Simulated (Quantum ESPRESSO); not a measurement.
# PtTe2: valence-band photoemission, part 10 of 16

Aim: the valence spectrum of PtTe2 from He I to hard X-rays, and which orbitals make each feature.

From the literature, measured:
- Band energy, type-II Dirac point, binding energy below Fermi level: 0.8 eV (ARPES (earlier work); rounded literature ARPES value quoted in the introduction). Quoted in “Topological Type-II Dirac Fermions Approaching the Fermi Level in a Transition Metal Dichalcogenide NiTe2”, 2018, arxiv:1808.07610.
- Band energy, type-II Dirac point, depth below the Fermi level: 0.8 eV (observed value quoted from earlier work; Rounded literature value quoted in passing; depth is relative to the Fermi level, so it depends on the doping of the cited sample.). Quoted in “Defect-induced helicity dependent terahertz emission in Dirac semimetal PtTe2 thin films”, 2024, pmc:10960839.
- Band energy, new 3D Dirac-like dispersion, seen near kz of D, relative to Fermi level: -1.4 eV (ARPES; flux-grown single crystal; Dirac-like feature marked by arrow in ARPES map; energy belongs to a kz near the bulk Dirac point D). “New three-dimensional dispersion in the type-II Dirac semimetals PtTe2 and PdTe2 revealed through Angle Resolved Photoemission Spectroscopy”, 2024, arxiv:2312.15371.

Quantum ESPRESSO 7.5; DFT, PBE, plane waves, ultrasoft GBRV pseudopotentials, scalar-relativistic (the session's first sound run).

So far. Step 9 (With spin–orbit coupling: bands): Of the bands kept, 6 cross the Fermi level on this path (spinor bands, one electron each). Step 10 (With LDA: self-consistent run): The run ends at a pressure of 3.18 GPa, with forces up to 0.85 eV/Å.

The database entry behind the starting cell differs from later determinations by our own check (about 0.4 % short, ideal inner coordinate), so it need not match the best structure at ambient conditions.

## 11. With LDA: levels for the DOS

Level of this step: DFT, LDA, plane waves, ultrasoft GBRV pseudopotentials, scalar-relativistic (Quantum ESPRESSO).

The levels for the density of states are solved on the fixed potential, without another SCF cycle.

Contents of nscf.in:

```
&control
  calculation = 'nscf'
  prefix = 'pes'
  outdir = './tmp'
  pseudo_dir = './pp'
  verbosity = 'high'
/
&system
  ibrav = 0
  nat = 3
  ntyp = 2
  ecutwfc = 40.0
  ecutrho = 200.0
  occupations = 'smearing'
  nbnd = 24
  smearing = 'fd'
  degauss = 0.00147
/
&electrons
  conv_thr = 1.8e-08
  mixing_beta = 0.5
  electron_maxstep = 120
  diago_full_acc = .true.
/
ATOMIC_SPECIES
Pt 195.0840 pt_lda_v1.4.uspp.F.UPF
Te 127.6000 te_lda_v1.uspp.F.UPF
CELL_PARAMETERS angstrom
 4.010000000 0.000000000 0.000000000
 -2.005000000 3.472761869 0.000000000
 0.000000000 0.000000000 5.201000000
ATOMIC_POSITIONS crystal
Pt 0.000000000 0.000000000 0.000000000
Te 0.666666667 0.333333333 0.750000000
Te 0.333333333 0.666666667 0.250000000
K_POINTS automatic
12 12 8 0 0 0
```

On the command line:

```console
> OMP_NUM_THREADS=1 mpirun -n 4 pw.x -nk 4 -in nscf.in > nscf.out
```

The program printed:

```text
[banner, memory and clock lines left out]
Program PWSCF v.7.5 starts

          URL

     Atomic positions and unit cell read from directory:
     ./tmp/pes.save/

     Message from routine setup:
     using ibrav=0 with symmetry is DISCOURAGED, use correct ibrav instead

     G-vector sticks info

     bravais-lattice index     =            0
     lattice parameter (alat)  =       7.5778  a.u.
     unit-cell volume          =     488.7681 (a.u.)^3
     number of atoms/cell      =            3
     number of atomic types    =            2
     number of electrons       =        28.00
     number of Kohn-Sham states=           24
     kinetic-energy cutoff     =      40.0000  Ry
     charge density cutoff     =     200.0000  Ry
     Exchange-correlation= SLA  PZ   NOGX NOGC
                           (   1   1   0   0   0   0   0)

     celldm(1)=   7.577802  celldm(2)=   0.000000  celldm(3)=   0.000000
     celldm(4)=   0.000000  celldm(5)=   0.000000  celldm(6)=   0.000000

     crystal axes: (cart. coord. in units of alat)
               a(1) = (   1.000000   0.000000   0.000000 )
               a(2) = (  -0.500000   0.866025   0.000000 )
               a(3) = (   0.000000   0.000000   1.297007 )

     reciprocal axes: (cart. coord. in units 2 pi/alat)
               b(1) = (  1.000000  0.577350 -0.000000 )
               b(2) = (  0.000000  1.154701  0.000000 )
               b(3) = (  0.000000 -0.000000  0.771006 )

     PseudoPot. # 1 for Pt read from file:
     ./pp/pt_lda_v1.4.uspp.F.UPF
     Pseudo is Ultrasoft + core correction, Zval = 16.0
     Generated by new atomic code, or converted to UPF format
     Using radial grid of  985 points,  6 beta functions with:
                l(1) =   0
                l(2) =   0
                l(3) =   1
                l(4) =   1
                l(5) =   2
                l(6) =   2
     Q(r) pseudized with  8 coefficients,  rinner =    1.300   1.300   1.300
                                                       1.300   1.300

     PseudoPot. # 2 for Te read from file:
     ./pp/te_lda_v1.uspp.F.UPF
     Pseudo is Ultrasoft + core correction, Zval =  6.0
     Generated by new atomic code, or converted to UPF format
     Using radial grid of  891 points,  5 beta functions with:
                l(1) =   0
                l(2) =   0
                l(3) =   1
                l(4) =   1
                l(5) =   2
     Q(r) pseudized with  6 coefficients,  rinner =    1.800   1.800   1.800
                                                       1.800   1.800

     atomic species   valence    mass     pseudopotential
     Pt               16.00   195.08400     Pt( 1.00)
     Te                6.00   127.60000     Te( 1.00)

     12 Sym. Ops., with inversion, found

                                    s                        frac. trans.

      isym =  1     identity

 cryst.   s( 1) = (     1          0          0      )
                  (     0          1          0      )
                  (     0          0          1      )

 cart.    s( 1) = (  1.0000000  0.0000000  0.0000000 )
                  (  0.0000000  1.0000000  0.0000000 )
                  (  0.0000000  0.0000000  1.0000000 )

      isym =  2     180 deg rotation - cart. axis [1,0,0]

 cryst.   s( 2) = (     1          0          0      )
                  (    -1         -1          0      )
                  (     0          0         -1      )

 cart.    s( 2) = (  1.0000000  0.0000000  0.0000000 )
                  (  0.0000000 -1.0000000  0.0000000 )
                  (  0.0000000  0.0000000 -1.0000000 )

      isym =  3     120 deg rotation - cryst. axis [0,0,1]

 cryst.   s( 3) = (     0          1          0      )
                  (    -1         -1          0      )
                  (     0          0          1      )

 cart.    s( 3) = ( -0.5000000 -0.8660254  0.0000000 )
                  (  0.8660254 -0.5000000  0.0000000 )
                  (  0.0000000  0.0000000  1.0000000 )

      isym =  4     120 deg rotation - cryst. axis [0,0,-1]

 cryst.   s( 4) = (    -1         -1          0      )
                  (     1          0          0      )
                  (     0          0          1      )

 cart.    s( 4) = ( -0.5000000  0.8660254  0.0000000 )
                  ( -0.8660254 -0.5000000  0.0000000 )
                  (  0.0000000  0.0000000  1.0000000 )

      isym =  5     180 deg rotation - cryst. axis [0,1,0]

 cryst.   s( 5) = (    -1         -1          0      )
[...]
cart.    s( 5) = ( -0.5000000 -0.8660254  0.0000000 )
[...]
isym =  6     180 deg rotation - cryst. axis [1,1,0]

 cryst.   s( 6) = (     0          1          0      )
[...]
cart.    s( 6) = ( -0.5000000  0.8660254  0.0000000 )
[...]
isym =  7     inversion

 cryst.   s( 7) = (    -1          0          0      )
[...]
cart.    s( 7) = ( -1.0000000  0.0000000  0.0000000 )
[...]
isym =  8     inv. 180 deg rotation - cart. axis [1,0,0]

 cryst.   s( 8) = (    -1          0          0      )
[...]
cart.    s( 8) = ( -1.0000000  0.0000000  0.0000000 )
[...]
isym =  9     inv. 120 deg rotation - cryst. axis [0,0,1]

 cryst.   s( 9) = (     0         -1          0      )
[...]
cart.    s( 9) = (  0.5000000  0.8660254  0.0000000 )
[...]
isym = 10     inv. 120 deg rotation - cryst. axis [0,0,-1]

 cryst.   s(10) = (     1          1          0      )
[...]
cart.    s(10) = (  0.5000000 -0.8660254  0.0000000 )
[...]
isym = 11     inv. 180 deg rotation - cryst. axis [0,1,0]

 cryst.   s(11) = (     1          1          0      )
                  (     0         -1          0      )
                  (     0          0          1      )

 cart.    s(11) = (  0.5000000  0.8660254  0.0000000 )
                  (  0.8660254 -0.5000000  0.0000000 )
                  (  0.0000000  0.0000000  1.0000000 )

      isym = 12     inv. 180 deg rotation - cryst. axis [1,1,0]

 cryst.   s(12) = (     0         -1          0      )
                  (    -1          0          0      )
                  (     0          0          1      )

 cart.    s(12) = (  0.5000000 -0.8660254  0.0000000 )
                  ( -0.8660254 -0.5000000  0.0000000 )
                  (  0.0000000  0.0000000  1.0000000 )

   Cartesian axes

     site n.     atom                  positions (alat units)
         1        Pt     tau(   1) = (   0.0000000   0.0000000   0.0000000  )
[...]
occupation numbers
[...]
k = 0.0000 0.0000-0.3855 (  2060 PWs)   bands (ev):

[...]
occupation numbers
[...]
k = 0.0000 0.0962 0.0000 (  2107 PWs)   bands (ev):

[...]
occupation numbers
[...]
k = 0.0000 0.0962 0.0964 (  2098 PWs)   bands (ev):

[...]
occupation numbers
[...]
k = 0.0000 0.0962 0.1928 (  2102 PWs)   bands (ev):

[...]
occupation numbers
[...]
k = 0.0000 0.0962 0.2891 (  2086 PWs)   bands (ev):

[...]
occupation numbers
[...]
k = 0.0000 0.0962-0.3855 (  2086 PWs)   bands (ev):

[...]
occupation numbers
[...]
k = 0.0000 0.1925 0.0000 (  2095 PWs)   bands (ev):

[...]
occupation numbers
[...]
k = 0.0000 0.1925 0.0964 (  2098 PWs)   bands (ev):

[...]
occupation numbers
[...]
k = 0.0000 0.1925 0.1928 (  2098 PWs)   bands (ev):

[...]
occupation numbers
[...]
k = 0.0000 0.1925 0.2891 (  2092 PWs)   bands (ev):

[...]
occupation numbers
[...]
k = 0.0000 0.1925-0.3855 (  2082 PWs)   bands (ev):

[...]
occupation numbers
[...]
k = 0.0000 0.2887 0.0000 (  2091 PWs)   bands (ev):

[...]
occupation numbers
[...]
k = 0.0000 0.2887 0.0964 (  2093 PWs)   bands (ev):

[...]
k = 0.0000 0.2887 0.1928 (  2089 PWs)   bands (ev):

[...]
k = 0.0000 0.2887 0.2891 (  2099 PWs)   bands (ev):

[...]
k = 0.0000 0.2887-0.3855 (  2096 PWs)   bands (ev):

[...]
k = 0.0000 0.3849-0.3855 (  2102 PWs)   bands (ev):

[...]
k = 0.0000 0.4811-0.3855 (  2092 PWs)   bands (ev):

[...]
k = 0.0000-0.5774 0.0000 (  2062 PWs)   bands (ev):

[...]
k = 0.0000-0.5774 0.0964 (  2070 PWs)   bands (ev):

[...]
k = 0.0000-0.5774 0.1928 (  2096 PWs)   bands (ev):

[...]
k = 0.0000-0.5774 0.2891 (  2098 PWs)   bands (ev):

[...]
k = 0.0000-0.5774-0.3855 (  2100 PWs)   bands (ev):

[...]
k = 0.0833 0.1443-0.3855 (  2092 PWs)   bands (ev):

[...]
k = 0.0833 0.2406-0.3855 (  2094 PWs)   bands (ev):

[...]
k = 0.0833 0.3368-0.3855 (  2098 PWs)   bands (ev):

[...]
k = 0.0833 0.4330-0.3855 (  2094 PWs)   bands (ev):

[...]
k = 0.0833 0.5292-0.3855 (  2092 PWs)   bands (ev):

[...]
k = 0.1667 0.2887-0.3855 (  2094 PWs)   bands (ev):

[...]
k = 0.1667 0.3849-0.3855 (  2088 PWs)   bands (ev):

[...]
k = 0.1667 0.4811-0.3855 (  2088 PWs)   bands (ev):

[...]
k = 0.1667 0.5774-0.3855 (  2092 PWs)   bands (ev):

[...]
k = 0.2500 0.4330-0.3855 (  2088 PWs)   bands (ev):

[...]
k = 0.2500 0.5292 0.0000 (  2080 PWs)   bands (ev):

[...]
k = 0.2500 0.5292 0.0964 (  2078 PWs)   bands (ev):

[...]
k = 0.2500 0.5292 0.1928 (  2085 PWs)   bands (ev):

[...]
k = 0.2500 0.5292 0.2891 (  2085 PWs)   bands (ev):

[...]
k = 0.3333 0.5774 0.0000 (  2082 PWs)   bands (ev):

[...]
k = 0.3333 0.5774 0.0964 (  2070 PWs)   bands (ev):

[...]
k = 0.3333 0.5774 0.1928 (  2079 PWs)   bands (ev):

[...]
k = 0.3333 0.5774 0.2891 (  2100 PWs)   bands (ev):

[...]
k = 0.0000 0.2887-0.1928 (  2089 PWs)   bands (ev):

[...]
k = 0.0000 0.2887-0.2891 (  2099 PWs)   bands (ev):

[...]
k = 0.0000 0.3849-0.0964 (  2077 PWs)   bands (ev):

[...]
k = 0.0000 0.3849-0.1928 (  2089 PWs)   bands (ev):

[...]
k = 0.0000 0.3849-0.2891 (  2093 PWs)   bands (ev):

[...]
k = 0.0000 0.4811-0.0964 (  2078 PWs)   bands (ev):

[...]
k = 0.0000 0.4811-0.1928 (  2084 PWs)   bands (ev):

[...]
k = 0.0000 0.4811-0.2891 (  2096 PWs)   bands (ev):

[...]
k =-0.0833 0.2406-0.0964 (  2096 PWs)   bands (ev):

[...]
k =-0.0833 0.2406-0.1928 (  2097 PWs)   bands (ev):

[...]
k =-0.0833 0.2406-0.2891 (  2093 PWs)   bands (ev):

[...]
k =-0.0833 0.3368-0.0964 (  2091 PWs)   bands (ev):

[...]
k =-0.0833 0.3368-0.1928 (  2085 PWs)   bands (ev):

[...]
k =-0.0833 0.3368-0.2891 (  2091 PWs)   bands (ev):

[...]
k =-0.0833 0.4330-0.0964 (  2082 PWs)   bands (ev):

[...]
k =-0.0833 0.4330-0.1928 (  2081 PWs)   bands (ev):

[...]
k =-0.0833 0.4330-0.2891 (  2086 PWs)   bands (ev):

[...]
k =-0.0833 0.5292-0.0964 (  2079 PWs)   bands (ev):

[...]
k =-0.0833 0.5292-0.1928 (  2086 PWs)   bands (ev):

[...]
k =-0.0833 0.5292-0.2891 (  2094 PWs)   bands (ev):

[...]
k =-0.1667 0.3849-0.0964 (  2090 PWs)   bands (ev):

[...]
k =-0.1667 0.3849-0.1928 (  2085 PWs)   bands (ev):

[...]
occupation numbers
[...]
k =-0.1667 0.3849-0.2891 (  2084 PWs)   bands (ev):

[...]
occupation numbers
[...]
k =-0.1667 0.4811-0.0964 (  2078 PWs)   bands (ev):

[...]
occupation numbers
[...]
k =-0.1667 0.4811-0.1928 (  2086 PWs)   bands (ev):

[...]
occupation numbers
[...]
k =-0.1667 0.4811-0.2891 (  2088 PWs)   bands (ev):

[...]
occupation numbers
[...]
k =-0.2500 0.5292-0.0964 (  2078 PWs)   bands (ev):

[...]
occupation numbers
[...]
k =-0.2500 0.5292-0.1928 (  2085 PWs)   bands (ev):

[...]
occupation numbers
[...]
1.0000   1.0000   1.0000   1.0000   1.0000   1.0000   0.0000   0.0000
     0.0000   0.0000   0.0000   0.0000   0.0000   0.0000   0.0000   0.0000

          k =-0.2500 0.5292-0.2891 (  2085 PWs)   bands (ev):

   -42.6172 -42.6157 -42.4829  -1.0300  -0.9480   4.2820   4.8318   5.3022
     6.4154   6.7959   7.3253   7.5295   8.4211   8.5534  12.5025  13.3715
    16.1705  17.1896  18.1044  18.4757  19.4348  19.6483  20.9137  22.1660

     occupation numbers
     1.0000   1.0000   1.0000   1.0000   1.0000   1.0000   1.0000   1.0000
     1.0000   1.0000   1.0000   1.0000   1.0000   1.0000   0.0000   0.0000
     0.0000   0.0000   0.0000   0.0000   0.0000   0.0000   0.0000   0.0000

     the Fermi energy is    11.0752 ev
     (compare with:    10.9906 eV, computed in scf)

     XML data file, pseudopotentials, collected wavefunctions

                                        0.00s GPU  (    1358 calls)
```

Elapsed: 20 s, on 4 MPI ranks of Arm Neoverse V1, shared host.

Numbers from this step:

```
Fermi energy : 11.08 eV
```

(Part 10 of 16 ends here.)

[Logs are printed without paths, hosts, clocks, repeated set-up lines and the standing remarks that a program may print on its own settings, such as how far it seeks lower states.]

[Hosts, paths, dates, database ids (printed as entryN), source tags and the programs' standing remarks are cut or masked in the printed files.]

[Maps of the electrostatic potential energy from the unnamed code leave out the sawtooth potential of an applied field or a dipole correction, so their vacuum need not be flat; work functions include it.]

[Peak lists hold at most the 14 tallest peaks of each spectrum; further lines can be left out.]
